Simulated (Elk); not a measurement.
# Magnetic state of CrSe2 from several starts, part 2 of 2

Wanted: the moments of CrSe2 and the energy of each order that was tried.

Elk 11.2.3 (patched build); PBEsol with U = 4.40 eV, J = 0.90 eV on Cr d; all-electron APW+lo, Dirac cores, scalar-relativistic bands.

So far. Step 2 (Run 1 (ferro +)): After 37 cycles the largest moment stands at 2.87 μB. Step 3 (Run 2 (antiferro q=(0,1/2,1/2) +-)): It was cut off while still iterating. More time helps where the residual falls; where it has stalled, the mixing must change.

### 4. Order 3, typed as antiferro q=(0,0,1/2) +-

Another pattern of signs weighs the neighbour shells otherwise.

This order needs a doubled cell of 6 atoms. Its mesh is chosen so that both cells sample the same points.

elk.in

```
tasks
  0

xctype
  22

rgkmax
  7.0

nempty
  12

swidth
  0.003

reducebf
  0.6

epsengy
  1e-05

maxscl
  100

lmaxi
  2

spinpol
  .true.

sppath
  './'

avec
  6.66707811846 0.00000000000 0.00000000000
  -3.33353905923 5.77385901953 0.00000000000
  0.00000000000 0.00000000000 21.81887936160

atoms
  2
  'Cr.in'
  2
  0.0000000000 0.0000000000 0.0000000000   0.000000 0.000000 -0.300000
  0.0000000000 0.0000000000 0.5000000000   0.000000 0.000000 0.300000
  'Se.in'
  4
  0.6666666700 0.3333333300 0.3764255050   0.000000 0.000000 0.000000
  0.6666666700 0.3333333300 0.8764255050   0.000000 0.000000 0.000000
  0.3333333300 0.6666666700 0.1235744950   0.000000 0.000000 0.000000
  0.3333333300 0.6666666700 0.6235744950   0.000000 0.000000 0.000000

ngridk
  6 6 3

dft+u
  1 1
  1 2 0.161697 0.033074
```

Started as:

```sh
> OMP_NUM_THREADS=2 elk
```

Numbers of over 12 decimals in the logs are rounded to 6 here.

The log of the run:

```text
┌─────────────────────────┐
│ Elk code version 11.2.3 │
└─────────────────────────┘

All units are atomic (Hartree, Bohr, etc.)

┌─────────────────────────────────────────────────┐
│ Ground-state run starting from atomic densities │
└─────────────────────────────────────────────────┘

Lattice vectors :
   6.667078118       0.000000000       0.000000000
  -3.333539059       5.773859020       0.000000000
   0.000000000       0.000000000       21.81887936

Species : 1 (Cr)
 muffin-tin radius :    2.324810923
[...]
gradient requirement :    1
 generalised gradient approximation (GGA)

DFT+U calculation
 fully localised limit (FLL)
 see Phys. Rev. B 52, R5467 (1995)
 species : 1 (Cr), l = 2, U =   0.16169700, J =   0.03307400

Smearing type :    3
 Fermi-Dirac
Smearing width :   0.3000000000E-02
Effective electronic temperature (K) :    947.3250744

Mixing type :    3
 Broyden mixing, J. Phys. A: Math. Gen. 17, L317 (1984)

Kohn-Sham potential initialised from atomic data

┌──────────────────────────────┐
│ Self-consistent loop started │
└──────────────────────────────┘

[... earlier loops left out ...]

┌──────────────────┐
│ Loop number : 24 │
└──────────────────┘

[key lines of the parts left out:]
total energy                :     -11813.883872961
```

Wall time 8.7 min (2 threads of Arm Neoverse V2, shared host); peak memory 0.31 GiB.

The run was cut off at its time limit.

It was cut off while still iterating. More time helps where the residual falls; where it has stalled, the mixing must change.

After 23 loops the RMS change of the potential stands at 4e-05 Ha, and it does not fall steadily.

### 5. Run 4 (antiferro q=(0,1/2,0) +-)

Reversing part of the moments tests the sign of the couplings between them.

This order needs a doubled cell of 6 atoms. Its mesh is chosen so that both cells sample the same points.

elk.in

```
tasks
  0

xctype
  22

rgkmax
  7.0

nempty
  12

swidth
  0.003

reducebf
  0.6

epsengy
  1e-05

maxscl
  100

lmaxi
  2

spinpol
  .true.

sppath
  './'

avec
  6.66707811846 0.00000000000 0.00000000000
  -6.66707811846 11.54771803905 0.00000000000
  0.00000000000 0.00000000000 10.90943968080

atoms
  2
  'Cr.in'
  2
  0.0000000000 0.0000000000 0.0000000000   0.000000 0.000000 -0.300000
  0.0000000000 0.5000000000 0.0000000000   0.000000 0.000000 0.300000
  'Se.in'
  4
  0.6666666700 0.1666666650 0.7528510100   0.000000 0.000000 0.000000
  0.6666666700 0.6666666650 0.7528510100   0.000000 0.000000 0.000000
  0.3333333300 0.3333333350 0.2471489900   0.000000 0.000000 0.000000
  0.3333333300 0.8333333350 0.2471489900   0.000000 0.000000 0.000000

ngridk
  6 3 6

dft+u
  1 1
  1 2 0.161697 0.033074
```

Started as:

```sh
> OMP_NUM_THREADS=2 elk
```

The log of the run:

```text
┌─────────────────────────┐
│ Elk code version 11.2.3 │
└─────────────────────────┘

All units are atomic (Hartree, Bohr, etc.)

┌─────────────────────────────────────────────────┐
│ Ground-state run starting from atomic densities │
└─────────────────────────────────────────────────┘

Lattice vectors :
   6.667078118       0.000000000       0.000000000
  -6.667078118       11.54771804       0.000000000
   0.000000000       0.000000000       10.90943968

Species : 1 (Cr)
 muffin-tin radius :    2.324810923
[...]
gradient requirement :    1
 generalised gradient approximation (GGA)

DFT+U calculation
 fully localised limit (FLL)
 see Phys. Rev. B 52, R5467 (1995)
 species : 1 (Cr), l = 2, U =   0.16169700, J =   0.03307400

Smearing type :    3
 Fermi-Dirac
Smearing width :   0.3000000000E-02
Effective electronic temperature (K) :    947.3250744

Mixing type :    3
 Broyden mixing, J. Phys. A: Math. Gen. 17, L317 (1984)

Kohn-Sham potential initialised from atomic data

┌──────────────────────────────┐
│ Self-consistent loop started │
└──────────────────────────────┘

[... earlier loops left out ...]

┌──────────────────┐
│ Loop number : 13 │
└──────────────────┘

[key lines of the parts left out:]
total energy                :     -11813.568336006
```

Wall time 10 min (2 threads); peak memory 0.35 GiB.

The run was cut off at its time limit.

It was cut off while still iterating. More time helps where the residual falls; where it has stalled, the mixing must change.

After 12 loops the RMS change of the potential stands at 2e-02 Ha, falling at every loop but slowly.

### 6. Start 5: no spin polarisation

This run holds no moments, which gives a state to set the others against.

elk.in

```
tasks
  0

xctype
  22

rgkmax
  7.0

nempty
  12

swidth
  0.003

epsengy
  1e-05

maxscl
  100

lmaxi
  2

sppath
  './'

avec
  6.66707811846 0.00000000000 0.00000000000
  -3.33353905923 5.77385901953 0.00000000000
  0.00000000000 0.00000000000 10.90943968080

atoms
  2
  'Cr.in'
  1
  0.0000000000 0.0000000000 0.0000000000   0.000000 0.000000 0.000000
  'Se.in'
  2
  0.6666666700 0.3333333300 0.7528510100   0.000000 0.000000 0.000000
  0.3333333300 0.6666666700 0.2471489900   0.000000 0.000000 0.000000

ngridk
  6 6 6

dft+u
  1 1
  1 2 0.161697 0.033074
```

Started as:

```sh
> OMP_NUM_THREADS=2 elk
```

The log of the run:

```text
Warning(gndstate): forces or DFT+U at lmaxo under 8 : 6
  [figures from our tests cut]: type lmaxo 8 and lmaxapw 10

--- INFO.OUT ---
┌─────────────────────────┐
│ Elk code version 11.2.3 │
└─────────────────────────┘

All units are atomic (Hartree, Bohr, etc.)

┌─────────────────────────────────────────────────┐
│ Ground-state run starting from atomic densities │
└─────────────────────────────────────────────────┘

Lattice vectors :
   6.667078118       0.000000000       0.000000000
  -3.333539059       5.773859020       0.000000000
[...]
muffin-tins (core leakage)
  species : 1 (Cr)
   atom 1                    :    22.52016921     ( -0.2216371726E-06)
  species : 2 (Se)
   atom 1                    :    32.24650489     (  0.9600183751E-04)
   atom 2                    :    32.24650489     (  0.9600183751E-04)
 total in muffin-tins        :    87.01317900
 total calculated charge     :    91.99910156
 total charge                :    92.00000000
 error                       :   0.8984362590E-03

┌──────────────────────────────┐
│ Self-consistent loop stopped │
└──────────────────────────────┘

Warning : forces or DFT+U at lmaxo under 8 : 6

Wrote STATE.OUT

[key lines of the parts left out:]
total energy                :     -5906.8840343785
```

The job ended after 74 s (2 threads; peak memory 0.13 GiB).

Read from the output:

```
density of states at the Fermi level : 3.332 states/eV/cell
final state                          : non-magnetic (no spin polarisation)
```

It lies 2264 meV a seeded atom over the first start.

### 7. The states side by side

These are free energies at a smearing of 0.0816 eV, so its entropy term is in the differences. They are divided by the number of seeded atoms, so that cells of unlike size compare. Wavevectors q in the names are fractions of the reciprocal vectors of the first run's cell.

Orders:

| start | final state | typed order kept | energy over the lowest (meV a seeded atom) | largest sphere moment (μB) | net moment (μB a primitive cell) | DOS at the Fermi level (states/eV a primitive cell) | mesh matched | CPU time (s) |
| --- | --- | --- | --- | --- | --- | --- | --- | --- |
| ferro + | ferromagnetic | yes | 0 | 2.874 | 2.676 | 1.518 | yes | 587.5 |
| no spin polarisation | non-magnetic | - | 2264 | 0 | 0 | 3.332 | yes | 143.6 |

### 8. Spin–orbit coupling

Orbital moments arise only with spin–orbit coupling, and measured moments hold them.

The run goes on from the saved lowest state, with the moments along the z axis of the cell.

Changes to elk.in since step 6:

```diff
@@ -1,3 +1,4 @@
 tasks
-  0
+  1
+  15
 
@@ -15,2 +16,5 @@
 
+reducebf
+  0.6
+
 epsengy
@@ -22,3 +26,12 @@
 lmaxi
-  2
+  3
+
+spinpol
+  .true.
+
+spinorb
+  .true.
+
+cmagz
+  .true.
 
@@ -36,3 +49,3 @@
   1
-  0.0000000000 0.0000000000 0.0000000000   0.000000 0.000000 0.000000
+  0.0000000000 0.0000000000 0.0000000000   0.000000 0.000000 -0.000300
   'Se.in'
```

Started as:

```sh
> OMP_NUM_THREADS=2 elk
```

The log of the run:

```text
Warning(gndstate): forces or DFT+U at lmaxo under 8 : 6
  [figures from our tests cut]: type lmaxo 8 and lmaxapw 10
Warning(chksvso): spin-orbit splittings by the second variation are low [figures from our tests cut]: local-orbitals by j (lorbdm 7 and 8, zora) mend levels alone

--- INFO.OUT ---
┌─────────────────────────┐
│ Elk code version 11.2.3 │
└─────────────────────────┘

All units are atomic (Hartree, Bohr, etc.)

┌──────────────────────────────────────────┐
│ Ground-state run resuming from STATE.OUT │
└──────────────────────────────────────────┘

Lattice vectors :
   6.667078118       0.000000000       0.000000000
  -3.333539059       5.773859020       0.000000000
   0.000000000       0.000000000       10.90943968

Species : 1 (Cr)
 parameters loaded from : Cr.in
 name : chromium
 nuclear charge    :   -24.00000000
 electronic charge :    24.00000000
 atomic mass :    94783.09202
 muffin-tin radius :    2.324810923
 number of radial points in muffin-tin :    993
 inner part over the whole radius :   0.9951229075E-02
 number on inner part of muffin-tin    :    699
 approximate nuclear radius :   0.6987106690E-04
 number of mesh points to nuclear radius :    329
 atomic positions (lattice), magnetic fields (Cartesian) :
  1 :   0.00000000  0.00000000  0.00000000    0.00000000  0.00000000  0.00000000

Species : 2 (Se)
 parameters loaded from : Se.in
 name : selenium
 nuclear charge    :   -34.00000000
 electronic charge :    34.00000000
 atomic mass :    143935.2749
 muffin-tin radius :    2.324810923
 number of radial points in muffin-tin :    993
 inner part over the whole radius :   0.9911049340E-02
 number on inner part of muffin-tin    :    702
 approximate nuclear radius :   0.7785908700E-04
 number of mesh points to nuclear radius :    343
 atomic positions (lattice), magnetic fields (Cartesian) :
  1 :  -0.33333333  0.33333333 -0.24714899    0.00000000  0.00000000  0.00000000
  2 :   0.33333333 -0.33333333  0.24714899    0.00000000  0.00000000  0.00000000

Total number of atoms per unit cell :    3
Total muffin-tin volume :    157.8965993
 ratio of muffin-tin to unit cell volume :   0.3759833488

Spin treatment :
 spin-polarised
 spin-orbit coupling
 global magnetic field (Cartesian) :    0.000000000       0.000000000       0.000000000
 collinear magnetisation in z-direction

Number of Bravais lattice symmetries :   24
Number of crystal symmetries         :    6
Crystal has inversion symmetry
Real symmetric eigensolver will be used

k-point grid :      6     6     6
k-point offset :    0.000000000       0.000000000       0.000000000
k-point set is reduced with full crystal symmetry group
Total number of k-points :       44

Muffin-tin radius times maximum |G+k| :    7.000000000
 using average radius
Maximum |G+k| for APW functions       :    3.010997553
Maximum (1/2)|G+k|²                   :    4.533053132
Maximum |G| for potential and density :    12.00000000
Constant for pseudocharge density :    7
 order of it for each species :   14  14
 order of it for pair densities of each species (exact exchange by exxq0 0: 14) :   10  10
Radial integration step length :    1

G-vector grid sizes :     27    27    42
Number of G-vectors :    12287

Maximum angular momentum used for
 APW functions            :    8
 outer part of muffin-tin :    6
 inner part of muffin-tin :    3

Number of empty states         :     36
Total number of valence states :    120
Total number of core states    :     46

Third-order local-orbitals added for an l without core states : T
Total number of local-orbitals :     63

Exchange-correlation functional :     22     0     0
 PBEsol, Phys. Rev. Lett. 100, 136406 (2008)
 gradient requirement :    1
 generalised gradient approximation (GGA)

DFT+U calculation
 fully localised limit (FLL)
 see Phys. Rev. B 52, R5467 (1995)
 species : 1 (Cr), l = 2, U =   0.16169700, J =   0.03307400

Smearing type :    3
 Fermi-Dirac
Smearing width :   0.3000000000E-02
Effective electronic temperature (K) :    947.3250744

Mixing type :    3
 Broyden mixing, J. Phys. A: Math. Gen. 17, L317 (1984)

Potential read in from STATE.OUT

┌──────────────────────────────┐
│ Self-consistent loop started │
└──────────────────────────────┘

[... earlier loops left out ...]

┌──────────────────┐
│ Loop number : 14 │
└──────────────────┘

Energies :
 Fermi                       :     0.179695
 sum of occupied eigenvalues :     -3424.0604908744
 electron kinetic            :      6034.4657547711
 core electron kinetic       :      5517.2519021059
 Coulomb                     :     -11721.096428765
 Coulomb potential           :     -9169.3147569970
 nuclear-nuclear             :     -749.65308635128
 electron-nuclear            :     -12790.133864457
 Hartree                     :      1818.6905220432
 Madelung                    :     -7136.4390502666
 xc potential                :     -289.03611498603
 xc effective B-field        :    -0.175374
 external B-field            :      0.000000
 exchange                    :     -215.47529644214
 correlation                 :     -5.042094
 DFT+U                       :     0.180192
 electron entropic           :    -0.11757074157519E-02
 total energy                :     -5906.9690484936
 (external B-field energy excluded from total)

Density of states at Fermi energy :    39.75663520
 (states/Hartree/unit cell)

Estimated indirect band gap :   0.1285744910E-02
 from k-point 39 to k-point 24
Estimated direct band gap   :   0.4896039522E-02
 at k-point 13

Charges :
 core                        :    46.00000000
 valence                     :    46.00000000
 interstitial                :    4.907088111
 muffin-tins (core leakage)
  species : 1 (Cr)
   atom 1                    :    22.55157600     ( -0.2216364194E-06)
  species : 2 (Se)
   atom 1                    :    32.27066795     (  0.9631466619E-04)
   atom 2                    :    32.27066795     (  0.9631466619E-04)
 total in muffin-tins        :    87.09291189
 total calculated charge     :    91.99911175
 total charge                :    92.00000000
 error                       :   0.8882527480E-03

Moments :
 interstitial                :   0.1197251655
 muffin-tins
  species : 1 (Cr)
   atom 1                    :    2.875164805
  species : 2 (Se)
   atom 1                    :  -0.1571740778
   atom 2                    :  -0.1571740778
 total in muffin-tins        :    2.560816649
 total moment                :    2.680541815

┌──────────────────────────────┐
│ Self-consistent loop stopped │
└──────────────────────────────┘

Warning : forces or DFT+U at lmaxo under 8 : 6

Wrote STATE.OUT
```

Elapsed: 4.3 min, on 2 threads; peak memory 0.24 GiB; 8.4 min of CPU time.

Spin moment in the muffin-tin sphere by atom:

```
atom  spin moment in the muffin-tin sphere (μB)
 Cr1                                       2.88
 Se2                                      -0.16
 Se3                                      -0.16
```

Read from the output:

- density of states at the Fermi level: 1.461 states/eV/cell
- moment between the spheres: 0.1197 μB
- magnetization: 2.681 μB
- final state: ferromagnetic

Orbital moment <L> in the sphere by atom:

```csv
atom,x (μB),y (μB),z (μB),size
Cr1,0.0000,0.0000,-0.0236,0.0236
Se2,0.0000,0.0000,-0.0013,0.0013
Se3,0.0000,0.0000,-0.0013,0.0013
```

### 9. Results

```
lower run                                                            : with moments
largest site moment                                                  : 2.87 μB
next state                                                           : non-magnetic, 2264 meV a seeded atom higher
run without spin seeds, over the lowest                              : 2264 meV a seeded atom
with spin–orbit coupling: largest spin moment and its orbital moment : 2.88 and -0.0236 μB
```

**Reading.** No opposed order could be compared. The parallel start holds moments up to 2.87 μB. 3 starts gave no converged result and are missing from the ranking; a lower order may hide there. Under a U a spinless open shell is left with part-filled orbitals, which the U penalises, so its energy is no clean measure of what the moments gain. The orbital moment is almost quenched. No antiferromagnetic order was obtained, so the session says nothing on how the moments order. The net moment is no whole number, as in a metal, where a U can create or inflate moments that the crystal lacks. With a GGA and lmaxo under 10 this build's totals carry angular errors that reach some ten meV an atom in oxides, so smaller differences are in doubt.

[Logs and program files are shortened in this print: banners, set-up blocks, solver, clock and traceback lines can be left out without a mark of their own.]

[Logs are printed without paths, hosts, clocks, repeated set-up lines and the standing remarks that a program may print on its own settings, such as how far it seeks lower states.]

[Hosts, paths, dates, database ids (printed as entryN), source tags and the programs' standing remarks are cut or masked in the printed files.]

[Where a cell is said to come from a database of computed structures, the database is the Materials Project.]
